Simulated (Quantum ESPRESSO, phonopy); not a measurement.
## NaF: gap against volume, fitted and tested on a withheld row

System: NaF, 1 Na and 1 F in the cell, space group Fm-3m. From the study “NaF (Fm-3m): phonons against volume”.

Method: DFT PBE+D3(BJ), scalar-relativistic, plane waves, GBRV ultrasoft pseudopotentials (Quantum ESPRESSO 7.5). Settings shared by all rows: cutoff 45 Ry. The q-mesh is coarse, and the expansion can converge slowly with it.

Computed values, one withheld:

```csv
volume (Å³/atom),gap (eV)
12.143,6.426
12.33,6.342
12.518,6.261
12.706,?
12.893,6.106
13.144,6.009
```

Q: Fit the rows given and predict the gap at volume = 12.706 Å³/atom.

**Law.** While the same band edges bound the gap, it moves smoothly with the deformation; a parabola in u = ln(V/12.706) holds the slope and its change. In symbols, E_g = c0 + c1 u + c2 u², with gap in eV.

**Fit.** Least squares on 5 rows gives c0 = 6.18196, c1 = -5.22659 and c2 = 3.50321.

```csv
volume (Å³/atom),u,computed,fit,computed − fit
12.143,-0.045321,6.426,6.4260,0.0000
12.33,-0.030039,6.342,6.3421,-0.0001
12.518,-0.014907,6.261,6.2606,0.0004
12.893,0.01461,6.106,6.1063,-0.0003
13.144,0.033891,6.009,6.0088,0.0002
```

The slope at u = 0 is -5.23 eV per unit of ln V, the volume deformation potential of the gap.

**Prediction.** At volume = 12.706 Å³/atom, u = 0, so the law predicts 6.1820 eV. The computed value is 6.182 eV, within one unit of its last digit of the prediction. The row lies between fitted rows, so this is an interpolation. The miss is of the size of the rounding of the printed values.

Wall times in the study that this comes from, which may hold more runs than are used here (PBE+D3(BJ), NaF, cutoff 45 Ry), on shared hosts:

| program | run | atoms | k-mesh | supercell | hardware | runs | wall time |
| --- | --- | --- | --- | --- | --- | --- | --- |
| Quantum ESPRESSO's pw.x | SCF | 2 | 6×6×6 | – | 8 MPI ranks of Arm Neoverse V1 | 1 | 1.4 s |
| Quantum ESPRESSO's pw.x | cell relaxation | 2 | 8×8×8 | – | 8 MPI ranks of Arm Neoverse V1 | 1 | 5.3 s |
| Quantum ESPRESSO's pw.x | SCF | 2 | 8×8×8 | – | 8 MPI ranks of Arm Neoverse V1 | 6 | 1.8 to 1.9 s each |
| Quantum ESPRESSO's d3hess.x | Hessian of the dispersion term | 2 | 8×8×8 | – | 1 thread of Arm Neoverse V1 | 3 | 1.9 s each |
| Quantum ESPRESSO's ph.x | phonons by linear response | 2 | 8×8×8 | – | 8 MPI ranks of Arm Neoverse V1 | 6 | 20 s each |
| Quantum ESPRESSO's pw.x | SCF | 16 in the unit cell | 3×3×3 | 2×2×2 | 4 MPI ranks of Arm Neoverse V1 | 7 | 35 to 40 s each |

Each time is that of one step. Some steps read the files of earlier runs, which need not all be listed here.

[Logs are printed without paths, hosts, clocks, repeated set-up lines and the standing remarks that a program may print on its own settings, such as how far it seeks lower states.]

[Hosts, paths, dates, database ids (printed as entryN), source tags and the programs' standing remarks are cut or masked in the printed files.]

[A step with changed settings may run another functional than the one named; its input shows which.]
